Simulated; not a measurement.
# MoSeO (model structure) sheet: optical absorption, part 2 of 2

Wanted: the polarisability per area and the absorbance of a MoSeO (model structure) sheet. The structure is a model built here, which may or may not match a known phase.

DFT, PBE, plane-wave PAW, default files, scalar-relativistic, independent-particle optical response without local fields.

So far: The starting structure; Relaxation.

## (3) Ground state and bands

The self-consistent density comes first; it also tells whether there is a gap, which decides the occupations and the need for a Drude term.

This step: DFT, PBE, plane-wave PAW, default files, scalar-relativistic, ground state.

input.yaml

```yaml
crystal:
  lattice:
    - [3.0671563042, -3.0e-09, 0.0]
    - [-1.5335781495, 2.6562352783, 0.0]
    - [0.0, 0.0, 29.6191357608]
  atoms:
    - { symbol: Mo, position: [0.0, 0.0, 0.3325192492] }
    - { symbol: Se, position: [0.6666666667, 0.3333333333, 0.2727565541] }
    - { symbol: O, position: [0.6666666667, 0.3333333333, 0.3700265081] }
  periodic: [true, true, false]
kpoints:
  mp_grid: { grid: [10, 10, 1] }
  band_path:
    path:
      - [0.0, 0.0, 0.0]
      - [0.5, 0.0, 0.0]
      - [0.33333333, 0.33333333, 0.0]
      - [0.0, 0.0, 0.0]
    npoints: 20
scf:
  occupations: { method: fermi_dirac, width: 0.05 }
  n_extra_bands: 7
hamiltonian:
  xc: pbe
  pseudopotentials: { kind: paw }
output:
  forces: true
  stress: true
  populations: true
  write_bands: true
```

Started as:

```
dft run input.yaml --threads 4 --pin off --max-ram 8192MiB --backend cpu --events-out ev --progress --plain --runs-dir out
```

Numbers of over 12 decimals in the logs are rounded to 6 here.

Output:

```text
[...]
Crystal: 3 atoms, lattice volume = 241.310 Å³
Basis set: ecut = 420 eV, 4683 PW (Γ), exchange–correlation on 48×48×400 points (8 copies of the dense FFT grid, shifted against one another)
Bands: 25, of which v1, the nominal top of the filled ones, is band 18 counted from 1 (17 counted from 0)
Symmetry: 6 space group operations
[...]
k-points: 14 of 100 (time reversal used)
[...]
SCF iter   1: F=—  HF=-10993.423680 eV  |F-HF|=—  |Δ(HF+E_count)|=         —  Δρ=4.86e-3  dr2=1.19e-1  ethr=1.77e-3  ⟨swp⟩=15.9  Hψ=3014  notcnv=0  defer=1
[...]
SCF iter  10: F=-10993.417301 eV  HF=-10993.417301 eV  |F-HF|=1.67e-9  |Δ(HF+E_count)|=   7.72e-8  Δρ=8.20e-7  dr2=2.55e-9  ethr=1.03e-10  ⟨swp⟩=9.6  Hψ=1709  notcnv=0
SCF 1 converged in 10 iterations: F = -10993.417301 eV  dr2 = 2.55e-9
[...]
NSCF: frozen V_eff on 61 k-points
SCF converged after 10 iterations
an eigenvalue changed by more than its tolerance at an iteration that met the thresholds in force, so the SCF went on 1 time: the last check found none over its tolerance
Free energy (F): -10993.417301 eV
[...]
Internal energy: -10993.417292 eV  (E = F + TS)
E sigma→0 (E₀):  -10993.417297 eV
Entropy (-TS):   -0.000009 eV (-0.003 meV/atom)
Fermi energy:    -4.877947 eV
[...]
--- Forces (eV/Å), atoms counted from 1 ---
  atom   1  Mo     0.00000000    -0.00000000     0.00049257
  atom   2  Se     0.00000000    -0.00000000    -0.00056726
  atom   3  O     -0.00000000     0.00000000     0.00009606
  max |Σ_I F_I| component: 2.14e-5 eV/Å
--- 2D stress c σ (N/m, compression-positive) ---
        0.015336       0.000000       0.000000
        0.000000       0.015336       0.000000
        0.000000       0.000000       0.000000
  P = ½ c Tr σ = 0.0153 N/m
--- Band table (eV; the first three rows and the last of 14) ---
  k-point 0: bands = [... 14 lower, -8.9780, -7.0040, -7.0040, -5.2718, -3.2746, -3.2746, -2.4073, -2.4073, ... 3 higher]
  k-point 1: bands = [... 14 lower, -8.8740, -7.3613, -7.1327, -5.4421, -3.3774, -3.2029, -2.9728, -2.4275, ... 3 higher]
  k-point 2: bands = [... 14 lower, -8.9490, -8.1248, -7.3246, -6.0025, -3.9295, -3.3113, -2.9649, -2.1991, ... 3 higher]
  k-point 13: bands = [... 14 lower, -9.9279, -9.3636, -8.2336, -6.4343, -4.3981, -3.1055, -2.3145, -1.8995, ... 3 higher]
  the weakly bound empty levels are not read free of the cell's end (no_gap_told)
--- Löwdin populations: 3 sites ---
  site symbol       q [e]
     0     Mo     13.2642
     1     Se     16.0001
     2      O      6.5604
  spilling = 0.004870 (of n_electrons = 36.000000)
```

Run time: 8.1 s. Hardware: 4 threads of Intel Xeon Platinum 8259CL at 2.50GHz (Skylake/Cascade Lake), shared host; peak memory 0.67 GiB.

Reading the cycles: dr2 is the Hartree energy of the density residual (eV), the measure of convergence; HF is the Harris–Foulkes estimate of the energy, which meets the free energy F at convergence.

Read-outs, printed or worked out from the files:

- free energy: -10993.4173 eV
- Fermi energy: -4.878 eV
- gap by band count: 0.8737 eV
- electrons: 36
- symmetry operations: 6
- gap on the path: 0.7920 eV
- least direct gap on the path: 1.950 eV

There is a gap, 0.79 eV on the path, so no carriers' term is needed.

Electronic bands along the path, in eV, zero at the Fermi level; v1 is the highest filled band, c1 the lowest empty one:

| point | v4 | v3 | v2 | v1 | c1 | c2 | c3 | c4 |
| --- | --- | --- | --- | --- | --- | --- | --- | --- |
| Γ | -4.10 | -2.13 | -2.13 | -0.39 | 1.60 | 1.60 | 2.47 | 2.47 |
| halfway | -4.49 | -3.40 | -2.47 | -1.44 | 0.80 | 1.46 | 2.07 | 2.86 |
| M | -5.13 | -3.37 | -2.23 | -1.52 | 0.95 | 1.42 | 2.38 | 3.26 |
| halfway | -4.75 | -3.73 | -3.35 | -1.39 | 0.69 | 1.69 | 2.58 | 2.73 |
| K | -5.20 | -4.40 | -3.40 | -1.55 | 0.40 | 1.83 | 2.57 | 3.05 |
| halfway | -4.40 | -3.51 | -2.97 | -1.45 | 0.70 | 1.44 | 1.95 | 2.91 |
| Γ | -4.10 | -2.13 | -2.13 | -0.39 | 1.60 | 1.60 | 2.47 | 2.47 |

## (4) Spectrum

The spectrum is a sum over vertical transitions between filled and empty bands at the fixed density, so many empty bands are needed.

This step: DFT, PBE, plane-wave PAW, default files, scalar-relativistic, independent-particle optical response without local fields.

input.yaml, the sections that differ from step 3:

```yaml
kpoints:
  mp_grid: { grid: [10, 10, 1] }
scf:
  occupations: { method: fixed }
output:
  optics:
    e_range: [0, 10]
    de: 0.05
    sigma: 0.1
    nscf_kmesh: { grid: [18, 18, 1] }
    bands: { spectra_wanted_up_to: 10 }
# crystal, hamiltonian: as in step 3
```

Output:

```text
[...]
Crystal: 3 atoms, lattice volume = 241.310 Å³
Basis set: ecut = 420 eV, 4683 PW (Γ)
Bands: 22, of which v1, the nominal top of the filled ones, is band 18 counted from 1 (17 counted from 0)
Symmetry: 6 space group operations
[...]
k-points: 14 of 100 (time reversal used)
[...]
SCF iter   1: F=—  HF=-10993.424239 eV  |F-HF|=—  |Δ(HF+E_count)|=         —  Δρ=4.85e-3  dr2=1.17e-1  ethr=1.77e-3  ⟨swp⟩=7.1  Hψ=1727  notcnv=0  defer=28
[...]
SCF iter  14: F=-10993.417304 eV  HF=-10993.417304 eV  |F-HF|=2.91e-11  |Δ(HF+E_count)|=  7.28e-12  Δρ=2.35e-8  dr2=7.81e-13  ethr=1.00e-12  ⟨swp⟩=3.5  Hψ=1028  notcnv=0
SCF 1 converged in 14 iterations: F = -10993.417304 eV  dr2 = 7.81e-13
[...]
output.optics: what the bands over the 41 summed would add to eps1, eps2 and the energy-loss function is held between a lower and an upper bound (10 Lanczos steps). eps1, eps2 and their loss function (loss_summed_bands) are given on every row as the summed bands alone make them. Along an axis, on a row where the two bounds hold the loss function to about 1 % of the greater of itself and 0.5 % of |1/eps|, its cell (loss_completed) is given, with the completed eps1 and eps2 that it is formed of (a cell that is left empty reads nan in the table and null in the record). The two bounds hold it so along every axis on all 201 rows up to 10.000 eV. [rest of the remark cut]
SCF converged after 14 iterations
Free energy (F): -10993.417304 eV
[...]
Internal energy: -10993.417304 eV  (E = F + TS)
E sigma→0 (E₀):  -10993.417304 eV
Fermi energy:    -5.271668 eV
[...]
--- Band table (eV; the first three rows and the last of 14) ---
  k-point 0: bands = [... 14 lower, -8.9779, -7.0039, -7.0039, -5.2717, -3.2745, -3.2745, -2.4072, -2.4072]
  k-point 1: bands = [... 14 lower, -8.8739, -7.3612, -7.1326, -5.4421, -3.3773, -3.2029, -2.9727, -2.4274]
  k-point 2: bands = [... 14 lower, -8.9489, -8.1247, -7.3245, -6.0024, -3.9295, -3.3112, -2.9648, -2.1990]
  k-point 13: bands = [... 14 lower, -9.9278, -9.3635, -8.2335, -6.4342, -4.3980, -3.1054, -2.3145, -1.8995]
```

It took 34 s on 4 threads; peak memory 1.2 GiB.

This step gave:

```
static polarisability along x                         : 7.283 Å
onset (0.5 % absorbance, or the direct gap if higher) : 1.950 eV
strongest absorbance peak                             : 4.167 eV
peak absorbance                                       : 31.38 %
least direct gap on the mesh                          : 1.950 eV
bands summed                                          : 41
spectra valid up to                                   : 14.93 eV
program's estimate of the k-sum error in Im epsilon   : 0.1 %
electrons in the f-sum                                : 16.81
```

The absorbance of the free sheet, E ∥ x or y has structure finer than the step of the table below, so its rows give means over 0.25 eV, whole bins alone (the curve runs from 0 to 10 eV). Peaks (eV: height): 2.100: 17.4, 2.950: 22.7, 4.150: 31.2, 7.300: 12.7, 9.850: 11.5.

Table of absorbance of the free sheet, E ∥ x or y by photon energy; means over each step:

| photon energy (eV) | absorbance of the free sheet, E ∥ x or y (%) |
| --- | --- |
| 1.50 | 0 |
| 1.75 | 0.417 |
| 2.00 | 12.1 |
| 2.25 | 14.3 |
| 2.50 | 10.5 |
| 2.75 | 10.6 |
| 3.00 | 17.8 |
| 3.25 | 7.15 |
| 3.50 | 11.3 |
| 3.75 | 19.0 |
| 4.00 | 26.5 |
| 4.25 | 24.9 |
| 4.50 | 14.1 |
| 4.75 | 13.9 |
| 5.00 | 12.4 |
| 5.25 | 9.46 |
| 5.50 | 9.77 |
| 5.75 | 11.2 |
| 6.00 | 8.82 |
| 6.25 | 11.6 |
| 6.50 | 11.5 |
| 6.75 | 10.1 |
| 7.00 | 10.6 |
| 7.25 | 12.1 |
| 7.50 | 11.0 |
| 7.75 | 10.3 |
| 8.00 | 7.99 |
| 8.25 | 6.29 |
| 8.50 | 6.07 |
| 8.75 | 7.01 |
| 9.00 | 8.41 |
| 9.25 | 10.2 |
| 9.50 | 9.50 |
| 9.75 | 10.9 |

The Im polarisability per area, E ∥ x or y has structure finer than the step of the table below, so its rows give means over 0.5 eV, whole bins alone (the curve runs from 0 to 10 eV). Peaks (eV: height): 2.05: 16.2, 2.95: 16.0, 4.15: 18.2.

Table of Im polarisability per area, E ∥ x or y by photon energy; means over each step:

| photon energy (eV) | Im polarisability per area, E ∥ x or y (Å) |
| --- | --- |
| 1.5 | 0.00146 |
| 2.0 | 9.05 |
| 2.5 | 7.68 |
| 3.0 | 8.89 |
| 3.5 | 5.91 |
| 4.0 | 14.7 |
| 4.5 | 6.62 |
| 5.0 | 4.47 |
| 5.5 | 3.13 |
| 6.0 | 2.94 |
| 6.5 | 3.10 |
| 7.0 | 2.72 |
| 7.5 | 2.74 |
| 8.0 | 1.70 |
| 8.5 | 1.21 |
| 9.0 | 1.69 |
| 9.5 | 1.81 |

Table of Re polarisability per area, E ∥ x or y by photon energy:

| photon energy (eV) | Re polarisability per area, E ∥ x or y (Å) |
| --- | --- |
| 0.00 | 7.28 |
| 0.25 | 7.33 |
| 0.50 | 7.49 |
| 0.75 | 7.76 |
| 1.00 | 8.22 |
| 1.25 | 8.95 |
| 1.50 | 10.2 |
| 1.75 | 13.4 |
| 2.00 | 19.0 |
| 2.25 | 5.38 |
| 2.50 | 3.76 |
| 2.75 | 8.16 |
| 3.00 | -0.801 |
| 3.25 | 3.47 |
| 3.50 | 5.68 |
| 3.75 | 8.63 |
| 4.00 | 3.65 |
| 4.25 | -8.85 |
| 4.50 | -4.20 |
| 4.75 | -2.76 |
| 5.00 | -3.15 |
| 5.25 | -2.68 |
| 5.50 | -1.41 |
| 5.75 | -1.41 |
| 6.00 | -1.28 |
| 6.25 | -0.871 |
| 6.50 | -1.25 |
| 6.75 | -1.22 |
| 7.00 | -1.01 |
| 7.25 | -1.06 |
| 7.50 | -1.64 |
| 7.75 | -2.01 |
| 8.00 | -1.65 |
| 8.25 | -1.26 |
| 8.50 | -1.02 |
| 8.75 | -0.311 |
| 9.00 | -0.448 |
| 9.25 | -0.685 |
| 9.50 | -0.644 |
| 9.75 | -0.628 |
| 10.00 | -1.13 |

## (5) Static response with local fields

A static field by perturbation theory: the induced potential is included, and the Born charges come with it.

This step: DFT, PBE, plane-wave PAW, default files, scalar-relativistic, static field response by perturbation theory with local fields.

input.yaml, as its differences from that of step 4:

```diff
@@ -17,8 +17,2 @@
   pseudopotentials: { kind: paw }
-output:
-  optics:
-    e_range: [0, 10]
-    de: 0.05
-    sigma: 0.1
-    nscf_kmesh: { grid: [18, 18, 1] }
-    bands: { spectra_wanted_up_to: 10 }
+dielectric: {}
```

Output:

```text
[...]
Crystal: 3 atoms, lattice volume = 241.310 Å³
Basis set: ecut = 420 eV, 4683 PW (Γ), exchange–correlation on 48×48×400 points (8 copies of the dense FFT grid, shifted against one another)
Bands: 22, of which v1, the nominal top of the filled ones, is band 18 counted from 1 (17 counted from 0)
Symmetry: 6 space group operations
k-points: 31 of 100 (irreducible under 2 space group operations, time reversal used)
[...]
SCF iter   1: F=—  HF=-10993.424141 eV  |F-HF|=—  |Δ(HF+E_count)|=         —  Δρ=4.86e-3  dr2=1.17e-1  ethr=1.77e-3  ⟨swp⟩=7.2  Hψ=3848  notcnv=0  defer=62
[...]
SCF iter  14: F=-10993.417300 eV  HF=-10993.417300 eV  |F-HF|=1.09e-11  |Δ(HF+E_count)|=  3.64e-11  Δρ=4.59e-8  dr2=2.45e-11  ethr=1.00e-12  ⟨swp⟩=2.4  Hψ=1969  notcnv=0
SCF 1 converged in 14 iterations: F = -10993.417300 eV  dr2 = 2.45e-11
[...]
DFPT response loops at Γ: preconditioner auto → none (the input reference at scf.mixing.eps_inf says where Resta's filter doesn't serve); β = 0.50; Broyden in place of MSR1
── the response to a field inside a basis, on 10×10×1 k-points: an SCF that follows is theirs, and a resumed run solves both again ──
Bands: 19, of which v1, the nominal top of the filled ones, is band 18 counted from 1 (17 counted from 0)
k-points: 30 of 100 (irreducible under 2 space group operations, time reversal used)
[...]
Eigensolver: Dense (30 Hₖ)
SCF iter   1: F=—  HF=-10993.409073 eV  |F-HF|=—  |Δ(HF+E_count)|=         —  Δρ=1.53e-4  dr2=1.16e-5  ethr=1.00e-1
[...]
SCF iter   5: F=-10993.409078 eV  HF=-10993.409078 eV  |F-HF|=3.87e-8  |Δ(HF+E_count)|=   8.06e-8  Δρ=5.76e-6  dr2=9.17e-8  ethr=3.83e-9
SCF 1 converged in 5 iterations: F = -10993.409078 eV  dr2 = 9.17e-8
[...]
SCF converged after 14 iterations
Free energy (F): -10993.417300 eV
[...]
Internal energy: -10993.417300 eV  (E = F + TS)
E sigma→0 (E₀):  -10993.417300 eV
Fermi energy:    -5.271775 eV
[...]
--- Band table (eV; the first three rows and the last of 31) ---
  k-point 0: bands = [... 14 lower, -8.9780, -7.0040, -7.0040, -5.2718, -3.2746, -3.2746, -2.4073, -2.4073]
  k-point 1: bands = [... 14 lower, -8.8740, -7.3613, -7.1327, -5.4422, -3.3774, -3.2029, -2.9729, -2.4275]
  k-point 2: bands = [... 14 lower, -8.9490, -8.1248, -7.3246, -6.0025, -3.9296, -3.3113, -2.9649, -2.1991]
  k-point 30: bands = [... 14 lower, -9.6674, -8.9165, -8.1471, -6.4329, -4.1193, -3.3588, -2.4850, -1.9789]
--- Dielectric response (ions clamped): 3 representative field directions + reference, inside a basis on a mesh of 100 k-points (Σ response iterations 21) ---
  ε∞ (high-frequency dielectric tensor):
        3.945798     0.000000     0.000000
        0.000000     3.945798     0.000000
        0.000000     0.000000     1.153431
  α∞ (the layer's polarisability for a field applied outside it; Å, Gaussian; ε∞ is over the cell's 29.619 Å):
        6.943293     0.000000     0.000000
        0.000000     6.943293     0.000000
        0.000000     0.000000     0.361639
  Born effective charges Z* (e; rows j = field, columns β = displacement):
    site 0:
         0.91959    0.00000    0.00000
         0.00000    0.91959    0.00000
         0.00000    0.00000    0.20143
    site 1:
         1.35028    0.00000    0.00000
         0.00000    1.35028    0.00000
         0.00000    0.00000    0.02563
    site 2:
        -2.26987   -0.00000   -0.00000
        -0.00000   -2.26987   -0.00000
        -0.00000   -0.00000   -0.22706
  Z* charge neutrality: 1.434e-3 e pre-enforcement
  solved inside a basis spanned on kpoints, on 10×10×1 k-points, its susceptibility summed on 14×14×1: ε∞ is read to err by 1.3e-2, Z* by 1.8e-2 e (field_mesh: kpoints solves on kpoints); Z* is corrected for what the basis lacks
```

The job ended after 41 s (4 threads; peak memory 1.2 GiB; 2.5 min of CPU time).

Numbers from this step:

* static polarisability along x: 6.943 Å

Polarisability per area with local fields (Å):

```
6.94 0.00 0.00
0.00 6.94 0.00
0.00 0.00 0.36
```

Diagonal elements. Born, by row:

| atom | Z*xx (e) | Z*yy (e) | Z*zz (e) |
| --- | --- | --- | --- |
| Mo1 | 0.92 | 0.92 | 0.201 |
| Se2 | 1.35 | 1.35 | 0.026 |
| O3 | -2.27 | -2.27 | -0.227 |

The principal values of the polarisability per area with local fields are 0.36, 6.94 and 6.94 Å.

## (6) Summary of results

```json
{
 "gap on the path": "0.792 eV",
 "least direct gap on the path": "1.95 eV",
 "static polarisability along x": "7.28 Å",
 "onset (0.5 % absorbance, or the direct gap if higher)": "1.95 eV",
 "strongest absorbance peak": "4.17 eV",
 "peak absorbance": "31.4 %",
 "static polarisability along x (static response with local fields)": "6.94 Å"
}
```

At this level (PBE, independent particles) the MoSeO sheet has a static in-plane polarisability of 7.28 Å (6.94 Å with local fields) and absorbs 14.1 % of green light at normal incidence. The gap is indirect (0.79 eV), so absorption without phonons can begin only at the direct gap of 1.95 eV. Lines 0.1 eV wide carry a tail of absorption under the direct gap, past the threshold already at 1.82 eV. In the base run the highest peak of the absorbance is 31.4 % of normally incident light, at 4.17 eV (E ∥ x, up to 10 eV). With local fields and the functional's kernel the static response is 6.94 against 7.28 for independent particles (-5 %). In the base spectrum excitons and phonon-assisted transitions are missing, and so are local fields; PBE gaps are as a rule too small, which pulls the onset down and the polarisability up. In the base run ε includes the program's bounded estimate of what the bands above those summed add. In the base run the cell is 29.6 Å high, and the in-plane polarisability is (ε − 1) times that height over 4π; a run in another cell uses its own height.

[Logs are printed without paths, hosts, clocks, repeated set-up lines and the standing remarks that a program may print on its own settings, such as how far it seeks lower states.]

[Hosts, paths, dates, database ids (printed as entryN), source tags and the programs' standing remarks are cut or masked in the printed files.]
